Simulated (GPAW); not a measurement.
# A GW run on BaO2 (I4/mmm) in GPAW, with inputs changed

A base run on BaO2 (I4/mmm), then changed inputs.

Main program and level: GPAW 26.7.0; LDA and many-body steps on it, plane waves.

**1. The structure**

The structure is tetragonal, space group I4/mmm (No. 139). The conventional cell has a = 3.802 Å, b = 3.802 Å, c = 6.779 Å, α = 90.00°, β = 90.00°, γ = 90.00°. Nearest to Ba lie 10 O at 2.65 to 2.79 Å. O has 1 O at 1.48 Å and 5 Ba at 2.65 to 2.79 Å nearest. Farther neighbours and most contacts between anions are not listed.

As a file:

```cif
data_structure
_symmetry_space_group_name_H-M 'I4/mmm'
_symmetry_Int_Tables_number 139
_cell_length_a 3.8016
_cell_length_b 3.8016
_cell_length_c 6.7786
_cell_angle_alpha 90.000
_cell_angle_beta 90.000
_cell_angle_gamma 90.000
_cell_volume 97.97
loop_
_atom_site_label
_atom_site_type_symbol
_atom_site_symmetry_multiplicity
_atom_site_Wyckoff_symbol
_atom_site_fract_x
_atom_site_fract_y
_atom_site_fract_z
_atom_site_occupancy
Ba1 Ba 2 a 0.00000 0.00000 0.00000 1
O1 O 4 e 0.00000 0.00000 0.39070 1
```

The cell and positions come from the Crystallography Open Database and are kept as given unless a step says otherwise. Spin-orbit coupling is left out unless a step names it.

**2. Base**

This step: GPAW 26.7.0; G0W0 on LDA, plane waves, PAW.

G0W0 replaces the xc potential by the self-energy, built once from these orbitals. Only a window of levels is corrected, while the sums run over the empty bands that the input names.

File run.py:

```python
import json
import numpy as np
from gpaw.mpi import world
from gpaw.response.g0w0 import G0W0

gw = G0W0('full.gpw',
    filename='gw',
    kpts=[0, 12],
    bands=(9, 13),
    ecut=60,
    nbands=51,
    integrate_gamma='WS',
    ppa=True)
gw.calculate()
res = {mode: {k: v for k, v in r.items() if k != 'sigma_eskwn'}
       for mode, r in gw.all_results.items()}

if world.rank == 0:
    with open('result.json', 'w') as f:
        json.dump(res, f, default=lambda x: x.tolist())
```

Command:

```sh
$ mpirun -n 4 gpaw python run.py
```

Numbers of over 12 decimals in the logs are rounded to 6 here.

Output:

```text
Using integrator: PointIntegrator
FrequencyGridDescriptor(from 0.000+0.000j to 0.000+27.211j eV, 2 points)
Nonperiodic BCs:  [False False False]
Using integrator: PointIntegrator
FrequencyGridDescriptor(from 0.000+0.000j to 0.000+27.211j eV, 2 points)
Nonperiodic BCs:  [False False False]
  ___  _ _ _
 |   || | | |
 | | || | | |
 |__ ||_____|
 |___|

BZ k-points: Symmetries present (total): 16

  [... matrices ...]
64 k-points: 4 x 4 x 4 Monkhorst-Pack grid + [1/8,1/8,1/8]
13 k-points in the irreducible part of the Brillouin zone
       k-points in crystal coordinates                weights
   0:     0.00000000    0.00000000    0.00000000          1/64
   1:     0.25000000   -0.25000000    0.00000000          4/64
   2:     0.25000000   -0.25000000    0.25000000          4/64
   3:     0.25000000    0.00000000    0.00000000          8/64
   4:     0.25000000    0.25000000   -0.25000000          2/64
   5:     0.25000000    0.25000000    0.25000000          2/64
   6:     0.50000000    0.00000000    0.25000000          8/64
   7:     0.50000000    0.00000000    0.50000000          4/64
   8:     0.50000000    0.25000000    0.25000000         16/64
   9:     0.50000000    0.25000000    0.50000000          8/64
          ...
  12:     0.50000000    0.50000000    0.50000000          1/64

Distributing spins, k-points and bands (1 x 2 x 4) over 4 processes
Number of blocks: 1

Quasi particle states:
k-points (IBZ indices): [0, 12]
Band range: (9, 13)
  [... matrices ...]
Computational parameters:
Plane wave cut-off: 60 eV
Number of bands: 51
Coulomb cutoff: None
Broadening: 0.1 eV

fxc modes: GW
Kernel: RPA
Using Godby-Needs plasmon-pole approximation:
  Fitting energy: i*E0, E0 = 1.000 Hartree
Summing all q:

Calculating screened Coulomb potential
No Coulomb truncation
FrequencyGridDescriptor(from 0.000+0.000j to 0.000+27.211j eV, 2 points)
Removing empty qpoint cache files...

Calculating chi0 body with:
    Ground state adapter containing:
    Number of spins: 1
    Number of kpoints: 64
    Number of irreducible kpoints: 13
    Number of completely occupied states: 11
    Number of partially occupied states: 11
    Occupied states memory: 2.622604 M / cpu

    Linear response parametrization:
    q_c: [0.0, 0.0, 0.0]
    Number of frequency points: 2
    Planewave cutoff: 60.0
    Number of bands: 51
    Number of planewaves: 61
    Broadening (eta): 1e-06
    comm.size: 4
    kncomm.size: 4
    blockcomm.size: 1

    Memory estimate of potentially large arrays:
        chi0_wGG: 0.113556 M / cpu
Integrating chi0 body.

Symmetries of q_c:
    Direct symmetries (Uq -> q): 16
    Indirect symmetries (TUq -> q): 0
In total 16 allowed symmetries.

  [... matrices ...]
13 groups of equivalent kpoints. 79.6875% reduction.

Integral kind: response function
Integrating chi0 head and wings.

Symmetries of q_c:
    Direct symmetries (Uq -> q): 16
    Indirect symmetries (TUq -> q): 0
In total 16 allowed symmetries.

  [... matrices ...]
13 groups of equivalent kpoints. 79.6875% reduction.

Integral kind: response function wings

Calculating chi0 body with:
    Ground state adapter containing:
    Number of spins: 1
    Number of kpoints: 64
    Number of irreducible kpoints: 13
    Number of completely occupied states: 11
    Number of partially occupied states: 11
    Occupied states memory: 2.622604 M / cpu

[... the further q-points ...]

Results:
f:      Occupation numbers
eps:     KS-eigenvalues [eV]
vxc:     KS vxc [eV]
exx:     Exact exchange [eV]
sigma:   Self-energies [eV]
dsigma:  Self-energy derivatives
Z:       Renormalization factors
qp:      QP-energies [eV]

k-point 0 (0): (0.000, 0.000, 0.000)                GW
band       f     eps     vxc     exx   sigma  dsigma       Z      qp
                                                                   GW
   9   1.000   5.705 -18.693 -24.187   4.595  -0.268   0.788   4.996
  10   1.000   5.705 -18.693 -24.187   4.595  -0.268   0.788   4.996
  11   0.000  10.081 -11.282  -5.851  -3.611  -0.161   0.862  11.649
  12   0.000  11.343 -12.223  -6.831  -3.640  -0.163   0.860  12.849

k-point 1 (12): (0.500, 0.500, 0.500)                GW
band       f     eps     vxc     exx   sigma  dsigma       Z      qp
                                                                   GW
   9   1.000   6.915 -21.180 -26.691   4.893  -0.269   0.788   6.427
  10   1.000   6.915 -21.180 -26.691   4.893  -0.269   0.788   6.427
  11   0.000   8.887 -10.454  -5.375  -3.494  -0.158   0.864  10.257
  12   0.000  11.186 -21.207 -13.602  -4.220  -0.263   0.792  13.866
```

Elapsed: 18 s, on 4 MPI ranks of Arm Neoverse V2, shared host; peak memory 1.2 GiB; 72 s of CPU time.

This step gave:

```yaml
g0w0_gap_on_the_points_computed: 3.830 eV
least_direct_g0w0_gap_on_the_computed_points: 3.830 eV
z_at_the_valence_top: 0.7883
z_at_the_conduction_bottom: 0.8638
starting_gap_on_the_mesh: 1.972 eV
k_of_the_valence_top: 0.5, 0.5, 0.5
k_of_the_conduction_bottom: 0.5, 0.5, 0.5
```

The gap on the mesh goes from 1.97 eV to 3.83 eV, a correction of +1.86 eV.

**3. Fit frequency of the plasmon pole**

Edit run.py of step 2 so:

```diff
@@ -9,6 +9,7 @@
     bands=(9, 13),
-    ecut=60,
-    nbands=51,
+    ecut=80,
+    nbands=79,
     integrate_gamma='WS',
-    ppa=True)
+    ppa=True,
+    E0=15.0)
 gw.calculate()
```

Command:

```sh
$ mpirun -n 4 gpaw python run.py
```

Output:

```text
Using integrator: PointIntegrator
FrequencyGridDescriptor(from 0.000+0.000j to 0.000+15.000j eV, 2 points)
Nonperiodic BCs:  [False False False]
Using integrator: PointIntegrator
FrequencyGridDescriptor(from 0.000+0.000j to 0.000+15.000j eV, 2 points)
Nonperiodic BCs:  [False False False]
  ___  _ _ _
 |   || | | |
 | | || | | |
 |__ ||_____|
 |___|

BZ k-points: Symmetries present (total): 16

  [... matrices ...]
64 k-points: 4 x 4 x 4 Monkhorst-Pack grid + [1/8,1/8,1/8]
13 k-points in the irreducible part of the Brillouin zone
       k-points in crystal coordinates                weights
   0:     0.00000000    0.00000000    0.00000000          1/64
   1:     0.25000000   -0.25000000    0.00000000          4/64
   2:     0.25000000   -0.25000000    0.25000000          4/64
[...]
9:     0.50000000    0.25000000    0.50000000          8/64
          ...
  12:     0.50000000    0.50000000    0.50000000          1/64

Distributing spins, k-points and bands (1 x 2 x 4) over 4 processes
Number of blocks: 1

Quasi particle states:
k-points (IBZ indices): [0, 12]
Band range: (9, 13)
  [... matrices ...]
Computational parameters:
Plane wave cut-off: 80 eV
Number of bands: 79
Coulomb cutoff: None
Broadening: 0.1 eV

fxc modes: GW
Kernel: RPA
Using Godby-Needs plasmon-pole approximation:
  Fitting energy: i*E0, E0 = 0.551 Hartree
Summing all q:

Calculating screened Coulomb potential
No Coulomb truncation
FrequencyGridDescriptor(from 0.000+0.000j to 0.000+15.000j eV, 2 points)
Removing empty qpoint cache files...

Calculating chi0 body with:
    Ground state adapter containing:
    Number of spins: 1
    Number of kpoints: 64
    Number of irreducible kpoints: 13
    Number of completely occupied states: 11
    Number of partially occupied states: 11
[...]
q_c: [0.0, 0.0, 0.0]
    Number of frequency points: 2
    Planewave cutoff: 80.0
    Number of bands: 79
    Number of planewaves: 69
    Broadening (eta): 1e-06
    comm.size: 4
    kncomm.size: 4
    blockcomm.size: 1

    Memory estimate of potentially large arrays:
        chi0_wGG: 0.145294 M / cpu
Integrating chi0 body.

Symmetries of q_c:
    Direct symmetries (Uq -> q): 16
    Indirect symmetries (TUq -> q): 0
In total 16 allowed symmetries.

  [... matrices ...]
13 groups of equivalent kpoints. 79.6875% reduction.

Integral kind: response function
Integrating chi0 head and wings.

Symmetries of q_c:
    Direct symmetries (Uq -> q): 16
    Indirect symmetries (TUq -> q): 0
In total 16 allowed symmetries.

  [... matrices ...]
13 groups of equivalent kpoints. 79.6875% reduction.

Integral kind: response function wings

Calculating chi0 body with:
    Ground state adapter containing:
    Number of spins: 1
    Number of kpoints: 64
    Number of irreducible kpoints: 13
    Number of completely occupied states: 11
    Number of partially occupied states: 11
    Occupied states memory: 2.622604 M / cpu

[... the further q-points ...]

Results:
f:      Occupation numbers
eps:     KS-eigenvalues [eV]
vxc:     KS vxc [eV]
exx:     Exact exchange [eV]
sigma:   Self-energies [eV]
dsigma:  Self-energy derivatives
Z:       Renormalization factors
qp:      QP-energies [eV]

k-point 0 (0): (0.000, 0.000, 0.000)                GW
band       f     eps     vxc     exx   sigma  dsigma       Z      qp
                                                                   GW
   9   1.000   5.705 -18.693 -24.187   4.565  -0.300   0.769   4.990
  10   1.000   5.705 -18.693 -24.187   4.565  -0.300   0.769   4.990
  11   0.000  10.081 -11.282  -5.851  -3.717  -0.177   0.849  11.537
[...]
k-point 1 (12): (0.500, 0.500, 0.500)                GW
band       f     eps     vxc     exx   sigma  dsigma       Z      qp
                                                                   GW
[...]
11   0.000   8.887 -10.454  -5.375  -3.572  -0.174   0.852  10.171
  12   0.000  11.186 -21.207 -13.602  -4.441  -0.290   0.775  13.638
```

Wall time 26 s (4 MPI ranks); peak memory 1.2 GiB; 1.7 min of CPU time.

Numbers from this step:

* G0W0 gap on the points computed: 3.780 eV
* least direct G0W0 gap on the computed points: 3.780 eV
* Z at the valence top: 0.7692
* Z at the conduction bottom: 0.8520
* starting gap on the mesh: 1.972 eV
* k of the valence top: 0.5, 0.5, 0.5
* k of the conduction bottom: 0.5, 0.5, 0.5

Against G0W0 in GPAW (4×4×4 mesh, 51 bands, screening to 60 eV, Godby-Needs plasmon pole), the gap moves by −0.050 eV.

**4. Correction for sheets without truncation**

Edit run.py of step 3 so:

```diff
@@ -11,5 +11,5 @@
     nbands=79,
-    integrate_gamma='WS',
+    integrate_gamma='sphere',
     ppa=True,
-    E0=15.0)
+    q0_correction=True)
 gw.calculate()
```

Command:

```sh
$ mpirun -n 4 gpaw python run.py
```

Output:

```text
Using integrator: PointIntegrator
FrequencyGridDescriptor(from 0.000+0.000j to 0.000+27.211j eV, 2 points)
Nonperiodic BCs:  [False False False]
Using integrator: PointIntegrator
FrequencyGridDescriptor(from 0.000+0.000j to 0.000+27.211j eV, 2 points)
Nonperiodic BCs:  [False False False]

--- the script ended with ---
AssertionError
```

The job ended after 12 s (4 MPI ranks; peak memory 0.57 GiB).

The run stopped with an error after 12 s.

The fault put into this input: correction for sheets without truncation.

**5. The runs together**

Times are wall times on 4 MPI ranks of Arm Neoverse V2, shared host, good to a factor of about two.

| run | mesh | bands | screening cutoff (eV) | DFT gap (eV) | gap on the mesh (eV) | direct (eV) | time |
| --- | --- | --- | --- | --- | --- | --- | --- |
| base | 4×4×4 | 51 | 60 | 1.972 | 3.830 | 3.830 | 18 s |
| fit frequency of the plasmon pole | 4×4×4 | 79 | 80 | 1.972 | 3.780 | 3.780 | 26 s |

**6. What came out**

```yaml
base: 3.830 eV
fit_frequency_of_the_plasmon_pole: 3.780 eV
known_limits: not at the basis limit; no spin-orbit coupling
```

Fit frequency of the plasmon pole: −0.050 eV against base (keys changed: ecut_chi, nbands and E0; the shift is their joint effect). Bands and cutoff are finite, so the gap is not at the basis limit. The miss can reach some tenths of an eV and take either sign; the mesh is an error of its own. These stock PAW sets were not made for GW. In the G0W0 runs levels were corrected at 2 k points alone, so a gap called «on the mesh» is the least over those, and an edge elsewhere would be missed. The many-body steps are scalar-relativistic: spin-orbit coupling is not in them.

[Paths, hosts, dates, memory and timing lines, banners, echoed tables and standing remarks are left out of the program output.]

[Logs are printed without paths, hosts, clocks, repeated set-up lines and the standing remarks that a program may print on its own settings, such as how far it seeks lower states.]

[Runs of the session that timed out or met a known fault of the program may be left out.]

[Hosts, paths, dates, database ids (printed as entryN), source tags and the programs' standing remarks are cut or masked in the printed files.]
